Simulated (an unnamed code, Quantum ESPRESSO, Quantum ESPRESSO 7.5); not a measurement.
## Pt(100), 5 layers against a metal electrode

How does the Fermi level of Pt(100), 5 layers move as charge is added against a counter-electrode?

Calculated with Quantum ESPRESSO 7.5; plane-wave DFT, PBE, GBRV ultrasoft pseudopotentials (geometry by the unnamed code with PAW datasets; geometry under PBE).

**What experiment says.**

For Pt (clean (100) face, which reconstructs), “Anisotropic work function of elemental crystals” (2019, arxiv:1902.07811) quotes earlier work: work function (clean (100) face, which reconstructs) 5.7 eV.

### Step 1. Starting point

The cell holds 5 atoms: 5 Pt. Its edges and angles: a = 2.772 Å, b = 2.772 Å, c = 22.840 Å, α = 90.0°, β = 90.0°, γ = 90.0°. It derives from Pt. Vacuum lies along c.

### Step 2. Relaxation with the unnamed code

The geometry comes first, from a plane-wave PAW code, so that the later runs on this slab share one structure.

Contents of input.yaml:

```yaml
crystal:
  lattice:
    - [2.7718585823, 0.0, 0.0]
    - [0.0, 2.7718585823, 0.0]
    - [0.0, 0.0, 22.84]
  atoms:
    - { symbol: Pt, position: [0.0, 0.0, 0.3283712785] }
    - { symbol: Pt, position: [0.5, 0.5, 0.4141856392] }
    - { symbol: Pt, position: [0.0, 0.0, 0.5] }
    - { symbol: Pt, position: [0.5, 0.5, 0.5858143608] }
    - { symbol: Pt, position: [0.0, 0.0, 0.6716287215] }
kpoints:
  mp_grid: { grid: [10, 10, 1] }
hamiltonian:
  xc: pbe
scf:
  occupations: { method: fermi_dirac, width: 0.1 }
  convergence: { dr2_threshold: 1.0e-08 }
efield:
  axis: 3
  dipole_correction: true
  ramp_position: 0.97
  ramp_width: 0.04
relax:
  f_tol: 0.01
  constraints: [{ sites: [0, 1, 2] }]
output:
  write_potential: true
  write_density: true
  volumetric_format: npy
```

On the command line:

```sh
$ dft run input.yaml --threads 4 --pin off --max-ram 8192MiB --backend cpu --events-out ev --progress --plain --runs-dir out
```

Numbers of over 12 decimals in the logs are rounded to 6 here.

What it wrote:

```text
Engine: dft, x86_64-unknown-linux-gnu
Pseudopotentials: kind: paw
Pseudopotential: Pt, paw, valence charge 18, recommended cutoff 420 eV (normal), Pt.paw
Functional definition: PBE
  parameter kappa = 0.804
  parameter beta = 0.066725
  exchange = pbe_x(kappa = kappa, mu = beta*pi^2/3)
  correlation = pbe_c(beta = beta)
Crystal: 5 atoms, lattice volume = 175.484 Å³
Basis set: ecut = 420 eV, 3489 PW (Γ), exchange–correlation on 40×40×320 points (8 copies of the dense FFT grid, shifted against one another)
Bands: 54, of which v1, the nominal top of the filled ones, is band 45 counted from 1 (44 counted from 0)
Symmetry: 8 space group operations
k-points: 21 of 100
Non-local potential: Pt, projectors of the file, l = 0: 3, l = 1: 2, l = 2: 2, l = 3: 1
PAW form: soft (Blöchl's): semilocal exchange-correlation on the pseudo side does not see the compensation charge
PAW one-centre angular grid: Pt, 590 points (default); XC on 64 Gauss nodes
Initial density: superposition of atomic densities (neutral atoms: chi_scale 0, normalization atom), corrected by the library's trained network
Initial wavefunctions: pseudopotential atomic-orbital guess
Functional: x = pbe(κ = 0.804, μ = 0.219515), c = pbe(β = 0.066725)
SCF iter   1: F=—  HF=-62613.497170 eV  |F-HF|=—  |Δ(HF+E_count)|=         —  Δρ=1.24e-2  dr2=2.74e0  ethr=1.77e-3  p=-0.000 e·Å  D=-2.47e-4 V/Å  ΔV_dip=0.01 eV  dr2_dipole=1.02e-4  V_vac-E_F(+/−)=5.13/5.12 eV  ⟨swp⟩=8.4  Hψ=4984  notcnv=0  defer=11
efield: sawtooth ramp at fractional position 0.9700 (set: `efield.ramp_position`, or a place that a band, a saddle search or an elastic batch's reference lends), width 0.0400; the density the first Hamiltonian is built on has a dipole p = -0.000 e·Å; the dipole correction subtracts the counter field D = -2.47e-4 V/Å, which shifts the + side's vacuum level by +0.01 eV against the − side's; the planar-averaged density in the ramp window peaks in size at 1.4e-5 e/Å³
preconditioner: auto → LDOS  [metal: Δε(μ)=0.019 eV  Ē_g=7.278 eV  σ=0.100 eV  W_gap=0.05  n_scr=44 (ndim 8)  ℏωp=19.8 eV  f_vac=0.511  D(μ)=7.86/eV (n_scr^D=72)  β→1.0]
SCF iter   2: F=—  HF=-62613.441825 eV  |F-HF|=—  |Δ(HF+E_count)|=   5.53e-2  Δρ=6.16e-3  dr2=1.56e-1  ethr=1.77e-3  p=0.000 e·Å  D=5.00e-5 V/Å  ΔV_dip=-0.00 eV  dr2_dipole=3.86e-6  V_vac-E_F(+/−)=5.78/5.78 eV  ⟨swp⟩=2.2  Hψ=1429  notcnv=0  defer=23
SCF iter   3: F=—  HF=-62613.430736 eV  |F-HF|=—  |Δ(HF+E_count)|=   1.11e-2  Δρ=2.13e-3  dr2=6.36e-2  ethr=1.74e-4  p=-0.000 e·Å  D=-6.19e-6 V/Å  ΔV_dip=0.00 eV  dr2_dipole=1.95e-9  V_vac-E_F(+/−)=5.60/5.60 eV  ⟨swp⟩=2.1  Hψ=1756  notcnv=0  defer=27
SCF iter   4: F=—  HF=-62613.426604 eV  |F-HF|=—  |Δ(HF+E_count)|=   4.13e-3  Δρ=5.89e-4  dr2=2.25e-3  ethr=7.06e-5  p=0.000 e·Å  D=2.82e-5 V/Å  ΔV_dip=-0.00 eV  dr2_dipole=1.54e-6  V_vac-E_F(+/−)=5.70/5.70 eV  ⟨swp⟩=2.0  Hψ=1553  notcnv=0  defer=27
SCF iter   5: F=—  HF=-62613.426357 eV  |F-HF|=—  |Δ(HF+E_count)|=   2.47e-4  Δρ=3.39e-4  dr2=3.69e-4  ethr=2.50e-6  p=0.000 e·Å  D=1.50e-5 V/Å  ΔV_dip=-0.00 eV  dr2_dipole=3.71e-7  V_vac-E_F(+/−)=5.69/5.69 eV  ⟨swp⟩=2.3  Hψ=1701  notcnv=0  defer=27
SCF iter   6: F=—  HF=-62613.426358 eV  |F-HF|=—  |Δ(HF+E_count)|=   1.44e-6  Δρ=1.53e-4  dr2=8.91e-5  ethr=4.09e-7  p=0.000 e·Å  D=2.50e-6 V/Å  ΔV_dip=-0.00 eV  dr2_dipole=1.30e-8  V_vac-E_F(+/−)=5.68/5.68 eV  ⟨swp⟩=1.6  Hψ=1181  notcnv=0  defer=27
SCF iter   7: F=—  HF=-62613.426372 eV  |F-HF|=—  |Δ(HF+E_count)|=   1.37e-5  Δρ=5.08e-5  dr2=1.06e-5  ethr=9.90e-8  p=-0.000 e·Å  D=-1.27e-6 V/Å  ΔV_dip=0.00 eV  dr2_dipole=1.13e-9  V_vac-E_F(+/−)=5.68/5.68 eV  ⟨swp⟩=1.8  Hψ=1241  notcnv=0  defer=27
SCF iter   8: F=—  HF=-62613.426365 eV  |F-HF|=—  |Δ(HF+E_count)|=   7.51e-6  Δρ=1.38e-5  dr2=8.07e-7  ethr=1.18e-8  p=-0.000 e·Å  D=-1.70e-7 V/Å  ΔV_dip=0.00 eV  dr2_dipole=1.19e-10  V_vac-E_F(+/−)=5.68/5.68 eV  ⟨swp⟩=2.0  Hψ=1564  notcnv=0  defer=27
SCF iter   9: F=—  HF=-62613.426363 eV  |F-HF|=—  |Δ(HF+E_count)|=   1.79e-6  Δρ=4.36e-6  dr2=4.63e-8  ethr=8.96e-10  p=-0.000 e·Å  D=-6.69e-7 V/Å  ΔV_dip=0.00 eV  dr2_dipole=1.66e-11  V_vac-E_F(+/−)=5.68/5.68 eV  ⟨swp⟩=3.0  Hψ=2102  notcnv=0  defer=25
SCF iter  10: F=-62613.426363 eV  HF=-62613.426363 eV  |F-HF|=1.19e-9  |Δ(HF+E_count)|=   2.14e-9  Δρ=1.12e-6  dr2=3.15e-9  ethr=1.11e-11  p=-0.000 e·Å  D=-1.65e-7 V/Å  ΔV_dip=0.00 eV  dr2_dipole=1.67e-11  V_vac-E_F(+/−)=5.68/5.68 eV  ⟨swp⟩=10.3  Hψ=8155  notcnv=0
SCF 1 converged in 10 iterations: F = -62613.426363 eV  dr2 = 3.15e-9
  greatest PAW one-centre occupation: 1.000 electrons in one spin orbital (limit 2), on the Pt atom at site 2 (counted from 0), in its partial waves of l = 0
relax step   1: F+E_penalty+E_count = -62613.42636284 eV  Δ(F+E_penalty+E_count) = +0.000e0 eV  max|allowed force component| = 2.457e-1 eV/Å  Δτ_max = 0.0000 Å  (10 SCF iters, accepted)
Initial density: handed on by an earlier stage of this run
Initial wavefunctions: those handed on with the density
iter 1 solved again at ethr=5.34e-4 eV; its pass at ethr=3.10e-3 eV (dr2=4.80e-1 eV) is discarded
SCF iter   1: F=—  HF=-62613.449916 eV  |F-HF|=—  |Δ(HF+E_count)|=         —  Δρ=9.59e-3  dr2=5.42e-1  ethr=5.34e-4  p=0.000 e·Å  D=7.32e-7 V/Å  ΔV_dip=-0.00 eV  dr2_dipole=2.14e-1  V_vac-E_F(+/−)=5.71/5.71 eV  ⟨swp⟩=1.6  Hψ=4204  notcnv=0  defer=24
efield: sawtooth ramp at fractional position 0.9700 (set: `efield.ramp_position`, or a place that a band, a saddle search or an elastic batch's reference lends), width 0.0400; the density the first Hamiltonian is built on has a dipole p = 0.000 e·Å; the dipole correction subtracts the counter field D = 7.32e-7 V/Å, which shifts the + side's vacuum level by -0.00 eV against the − side's; the planar-averaged density in the ramp window peaks in size at 3.7e-6 e/Å³
eigensolver tolerance schedule calibrated: the retry pair's looser diagonalisation under-reported the residual by θ = 0.11 (0.15/decade); ethr = c·dr2/N_el runs at the constant in force after the calibration composes with the one it found (an armed cap, an earlier calibration), c = 4.5e-2
preconditioner: auto → LDOS  [metal: Δε(μ)=0.011 eV  Ē_g=7.308 eV  σ=0.100 eV  W_gap=0.03  n_scr=44 (ndim 8)  ℏωp=19.8 eV  f_vac=0.505  D(μ)=8.57/eV (n_scr^D=72)  β→1.0]
SCF iter   2: F=—  HF=-62613.444559 eV  |F-HF|=—  |Δ(HF+E_count)|=   5.36e-3  Δρ=4.41e-3  dr2=8.83e-2  ethr=2.68e-4  p=0.005 e·Å  D=5.14e-3 V/Å  ΔV_dip=-0.12 eV  dr2_dipole=1.19e-2  V_vac-E_F(+/−)=5.56/5.67 eV  ⟨swp⟩=2.3  Hψ=1950  notcnv=0  defer=24
[...]
SCF iter   4: F=—  HF=-62613.439409 eV  |F-HF|=—  |Δ(HF+E_count)|=   1.75e-3  Δρ=3.93e-4  dr2=5.33e-4  ethr=1.19e-5  p=-0.000 e·Å  D=-1.12e-4 V/Å  ΔV_dip=0.00 eV  dr2_dipole=1.48e-5  V_vac-E_F(+/−)=5.68/5.67 eV  ⟨swp⟩=2.0  Hψ=1565  notcnv=0  defer=29
SCF iter   5: F=—  HF=-62613.439340 eV  |F-HF|=—  |Δ(HF+E_count)|=   6.88e-5  Δρ=6.57e-5  dr2=1.79e-5  ethr=5.92e-7  p=-0.000 e·Å  D=-5.11e-4 V/Å  ΔV_dip=0.01 eV  dr2_dipole=6.25e-9  V_vac-E_F(+/−)=5.69/5.67 eV  ⟨swp⟩=2.0  Hψ=1741  notcnv=0  defer=29
SCF iter   6: F=—  HF=-62613.439314 eV  |F-HF|=—  |Δ(HF+E_count)|=   2.61e-5  Δρ=2.71e-5  dr2=5.30e-6  ethr=1.99e-8  p=-0.001 e·Å  D=-6.24e-4 V/Å  ΔV_dip=0.01 eV  dr2_dipole=1.41e-8  V_vac-E_F(+/−)=5.69/5.67 eV  ⟨swp⟩=2.5  Hψ=1723  notcnv=0  defer=29
SCF iter   7: F=—  HF=-62613.439324 eV  |F-HF|=—  |Δ(HF+E_count)|=   9.90e-6  Δρ=1.30e-5  dr2=1.15e-6  ethr=5.89e-9  p=-0.001 e·Å  D=-6.76e-4 V/Å  ΔV_dip=0.02 eV  dr2_dipole=5.21e-10  V_vac-E_F(+/−)=5.69/5.67 eV  ⟨swp⟩=1.2  Hψ=1142  notcnv=0  defer=29
SCF iter   8: F=—  HF=-62613.439324 eV  |F-HF|=—  |Δ(HF+E_count)|=   1.34e-7  Δρ=6.07e-6  dr2=1.35e-7  ethr=1.28e-9  p=-0.001 e·Å  D=-6.90e-4 V/Å  ΔV_dip=0.02 eV  dr2_dipole=3.35e-9  V_vac-E_F(+/−)=5.69/5.67 eV  ⟨swp⟩=2.1  Hψ=1581  notcnv=0  defer=29
SCF iter   9: F=—  HF=-62613.439324 eV  |F-HF|=—  |Δ(HF+E_count)|=   4.26e-8  Δρ=2.13e-6  dr2=1.61e-8  ethr=1.50e-10  p=-0.001 e·Å  D=-6.96e-4 V/Å  ΔV_dip=0.02 eV  dr2_dipole=1.30e-9  V_vac-E_F(+/−)=5.69/5.67 eV  ⟨swp⟩=2.2  Hψ=1626  notcnv=0  defer=29
SCF iter  10: F=-62613.439324 eV  HF=-62613.439324 eV  |F-HF|=3.93e-10  |Δ(HF+E_count)|=   4.05e-9  Δρ=6.92e-7  dr2=3.27e-9  ethr=1.11e-11  p=-0.001 e·Å  D=-6.95e-4 V/Å  ΔV_dip=0.02 eV  dr2_dipole=9.51e-10  V_vac-E_F(+/−)=5.69/5.67 eV  ⟨swp⟩=9.9  Hψ=7722  notcnv=0
SCF 3 converged in 10 iterations: F = -62613.439324 eV  dr2 = 3.27e-9
relax step   3: F+E_penalty+E_count = -62613.43932427 eV  Δ(F+E_penalty+E_count) = -1.202e-2 eV  max|allowed force component| = 3.944e-2 eV/Å  Δτ_max = 0.0902 Å  (10 SCF iters, accepted)
SCF iter   1: F=—  HF=-62613.439590 eV  |F-HF|=—  |Δ(HF+E_count)|=         —  Δρ=5.46e-4  dr2=1.56e-3  ethr=4.17e-5  p=-0.001 e·Å  D=-6.95e-4 V/Å  ΔV_dip=0.02 eV  dr2_dipole=5.71e-4  V_vac-E_F(+/−)=5.69/5.68 eV  ⟨swp⟩=2.1  Hψ=2034  notcnv=0  defer=29
efield: sawtooth ramp at fractional position 0.9700 (set: `efield.ramp_position`, or a place that a band, a saddle search or an elastic batch's reference lends), width 0.0400; the density the first Hamiltonian is built on has a dipole p = -0.001 e·Å; the dipole correction subtracts the counter field D = -6.95e-4 V/Å, which shifts the + side's vacuum level by +0.02 eV against the − side's; the planar-averaged density in the ramp window peaks in size at 1.2e-6 e/Å³
preconditioner: auto → LDOS  [metal: Δε(μ)=0.002 eV  Ē_g=7.345 eV  σ=0.100 eV  W_gap=0.00  n_scr=44 (ndim 8)  ℏωp=19.8 eV  f_vac=0.509  D(μ)=8.43/eV (n_scr^D=72)  β→1.0]
SCF iter   2: F=—  HF=-62613.439554 eV  |F-HF|=—  |Δ(HF+E_count)|=   3.59e-5  Δρ=2.34e-4  dr2=2.21e-4  ethr=1.74e-6  p=-0.000 e·Å  D=-4.38e-4 V/Å  ΔV_dip=0.01 eV  dr2_dipole=3.90e-5  V_vac-E_F(+/−)=5.68/5.67 eV  ⟨swp⟩=2.0  Hψ=1790  notcnv=0  defer=29
SCF iter   3: F=—  HF=-62613.439525 eV  |F-HF|=—  |Δ(HF+E_count)|=   2.92e-5  Δρ=1.26e-4  dr2=7.91e-5  ethr=2.45e-7  p=-0.001 e·Å  D=-9.65e-4 V/Å  ΔV_dip=0.02 eV  dr2_dipole=1.72e-6  V_vac-E_F(+/−)=5.70/5.67 eV  ⟨swp⟩=2.6  Hψ=2068  notcnv=0  defer=29
SCF iter   4: F=—  HF=-62613.439512 eV  |F-HF|=—  |Δ(HF+E_count)|=   1.30e-5  Δρ=4.94e-5  dr2=1.06e-5  ethr=8.78e-8  p=-0.001 e·Å  D=-8.33e-4 V/Å  ΔV_dip=0.02 eV  dr2_dipole=1.11e-6  V_vac-E_F(+/−)=5.69/5.67 eV  ⟨swp⟩=2.1  Hψ=1479  notcnv=0  defer=29
SCF iter   5: F=—  HF=-62613.439498 eV  |F-HF|=—  |Δ(HF+E_count)|=   1.40e-5  Δρ=1.18e-5  dr2=8.79e-7  ethr=1.18e-8  p=-0.001 e·Å  D=-7.81e-4 V/Å  ΔV_dip=0.02 eV  dr2_dipole=5.84e-8  V_vac-E_F(+/−)=5.69/5.67 eV  ⟨swp⟩=2.1  Hψ=1685  notcnv=0  defer=29
SCF iter   6: F=—  HF=-62613.439499 eV  |F-HF|=—  |Δ(HF+E_count)|=   5.80e-7  Δρ=4.06e-6  dr2=1.56e-7  ethr=9.76e-10  p=-0.001 e·Å  D=-7.65e-4 V/Å  ΔV_dip=0.02 eV  dr2_dipole=7.34e-9  V_vac-E_F(+/−)=5.69/5.67 eV  ⟨swp⟩=2.1  Hψ=1652  notcnv=0  defer=29
SCF iter   7: F=—  HF=-62613.439499 eV  |F-HF|=—  |Δ(HF+E_count)|=   5.21e-9  Δρ=1.93e-6  dr2=1.33e-8  ethr=1.73e-10  p=-0.001 e·Å  D=-7.63e-4 V/Å  ΔV_dip=0.02 eV  dr2_dipole=1.53e-10  V_vac-E_F(+/−)=5.69/5.67 eV  ⟨swp⟩=1.9  Hψ=1393  notcnv=0  defer=29
SCF iter   8: F=-62613.439499 eV  HF=-62613.439499 eV  |F-HF|=4.20e-9  |Δ(HF+E_count)|=   8.18e-9  Δρ=7.68e-7  dr2=2.30e-9  ethr=1.11e-11  p=-0.001 e·Å  D=-7.63e-4 V/Å  ΔV_dip=0.02 eV  dr2_dipole=4.61e-11  V_vac-E_F(+/−)=5.69/5.67 eV  ⟨swp⟩=9.4  Hψ=7468  notcnv=0
SCF 4 converged in 8 iterations: F = -62613.439499 eV  dr2 = 2.30e-9
relax step   4: F+E_penalty+E_count = -62613.43949890 eV  Δ(F+E_penalty+E_count) = -1.746e-4 eV  max|allowed force component| = 1.616e-3 eV/Å  Δτ_max = 0.0077 Å  (8 SCF iters, accepted)
NSCF: frozen V_eff on 21 k-points
the band table was solved once a step of the walk had ended and its energy, with any forces and stress, was formed, with the checks that follow a solve (5720 applications of the Hamiltonian). They found nothing against the state; the energy, forces and stress were not computed again (output.eigenvalues in the input reference)
SCF converged after 8 iterations
Free energy (F): -62613.439499 eV
Harris-Foulkes:  -62613.439499 eV  (|F-HF|=4.20e-9)
Internal energy: -62613.165939 eV  (E = F + TS)
E sigma→0 (E₀):  -62613.302719 eV
Entropy (-TS):   -0.273560 eV (-54.712 meV/atom)
Fermi energy:    6.773684 eV
Dipole field:    D = -0.000773 V/Å  (p = -0.000749 e·Å, saw-weighted, corrected)
Work function:   Φ+ = 5.6908 eV   Φ− = 5.6732 eV
Levels:          The Fermi level and band energies are counted from a zero that moves with the ramp; work functions are not
--- Per-component energies (eV) ---
  E_band       = -2106.689402
  E_kinetic    = 3185.005386
  E_local      = -126031.256090  (includes V_loc(G=0)·N_el)
  E_nonlocal   = 1001.001250
  E_hartree    = 61345.847441
  E_xc         = -1305.881800
  E_vxc        = -1509.934090  (∫ρ·V_xc dr)
  E_paw        = -47270.485125  (= ΣΔE_a)
  E_vpaw       = -1443.225946  (= ΣTr[D̂ρ^β])
  E_aug_tail   = 0.001017  (compensation charges beyond the density's cutoff)
  E_efield     = 0.000000  (sawtooth field / dipole correction)
  E_vefield    = 0.017785  (∫n·V_field dr)
  E_ewald      = 46462.601982
  E_smearing   = -0.273560  (= −TS)
  E_closure    = 0.000000  (closes the sum)
  Σ components = -62613.439499   (vs F -62613.439499, Δ=0.00e0)
--- Forces (eV/Å), atoms counted from 1 ---
  atom   1  Pt     0.00000000     0.00000000    -0.14859023
  atom   2  Pt    -0.00000000     0.00000000    -0.23866805
  atom   3  Pt     0.00000000     0.00000000     0.38596524
  atom   4  Pt    -0.00000000     0.00000000    -0.00032008
  atom   5  Pt     0.00000000     0.00000000     0.00161617
  max |Σ_I F_I| component: 3.05e-6 eV/Å
--- Band table (eV; the first three rows and the last of 21) ---
  k-point 0: bands = [... 41 lower, 5.7952, 6.2845, 6.4166, 6.4166, 6.7996, 6.8949, 7.0784, 7.0784, ... 5 higher]
  k-point 1: bands = [... 41 lower, 5.8392, 5.8565, 5.8988, 6.5909, 6.5929, 6.6356, 6.7884, 7.1202, ... 5 higher]
  k-point 2: bands = [... 41 lower, 5.4377, 5.7512, 5.8131, 6.2750, 6.5010, 6.9208, 7.0135, 7.3161, ... 5 higher]
  k-point 20: bands = [... 41 lower, 7.2853, 7.3572, 7.8515, 7.8827, 9.8021, 9.8021, 12.0819, 12.0819, ... 5 higher]
--- Relaxed structure (4 steps of the walk, 4 accepted, 0 SCFs on fresh bases) ---
  F+E_penalty+E_count = -62613.43949890 eV   max|allowed force component| = 1.616e-3 eV/Å
  atoms:
    - { symbol: Pt, position: [0.0, 0.0, 0.3283712785] }
    - { symbol: Pt, position: [0.5, 0.5, 0.4141856392] }
    - { symbol: Pt, position: [0.0, 0.0, 0.5] }
    - { symbol: Pt, position: [0.5, 0.5, 0.588361] }
    - { symbol: Pt, position: [0, 0.0, 0.675055] }
```

It took 13 s on 4 threads of Intel Xeon 6975P-C (Granite Rapids), shared host; peak memory 0.6 GiB.

Step by step:

| step | energy less that of the first step (eV) | largest force component (eV/Å) |
| --- | --- | --- |
| 1 | 0.0000 | 0.2457 |
| 2 | -0.0009 | 0.1747 |
| 3 | -0.0130 | 0.0394 |
| 4 | -0.0131 | 0.0016 |

Forces are held to the 8 operations that the run works with; a distortion that breaks them can't arise in this run.

The atoms that moved most (Å):

| atom | dx | dy | dz | length |
| --- | --- | --- | --- | --- |
| Pt5 | 0.000 | 0.000 | 0.078 | 0.078 |
| Pt4 | 0.000 | 0.000 | 0.058 | 0.058 |

The relaxed structure:

```xyz
5
Lattice="2.7719 0.0000 0.0000 0.0000 2.7719 0.0000 0.0000 0.0000 22.8400" Properties=species:S:1:pos:R:3
Pt    0.0000    0.0000    7.5000
Pt    1.3859    1.3859    9.4600
Pt    0.0000    0.0000   11.4200
Pt    1.3859    1.3859   13.4382
Pt    0.0000    0.0000   15.4183
```

The relaxation lowers the energy by 3 meV an atom. Held were the atoms numbered 1, 2 and 3; the forces quoted are those on the free ones.

Numbers from this step:

| Property | Result |
| --- | --- |
| free energy | -62613.4395 eV |
| energy at zero smearing | -62613.3027 eV |
| smearing term TS | 0.2736 eV |
| Fermi energy | 6.774 eV |
| symmetry operations | 8 |
| work function of the upper face | 5.691 eV |
| work function of the lower face | 5.673 eV |
| dipole along the normal | -7.49e-4 e·Å |

(Part 1 of 5 ends here.)

[Logs are printed without paths, hosts, clocks, repeated set-up lines and the standing remarks that a program may print on its own settings, such as how far it seeks lower states.]

[Hosts, paths, dates, database ids (printed as entryN), source tags and the programs' standing remarks are cut or masked in the printed files.]

[Maps of the electrostatic potential energy from the unnamed code leave out the sawtooth potential of an applied field or a dipole correction, so their vacuum need not be flat; planar profiles and work functions include it.]
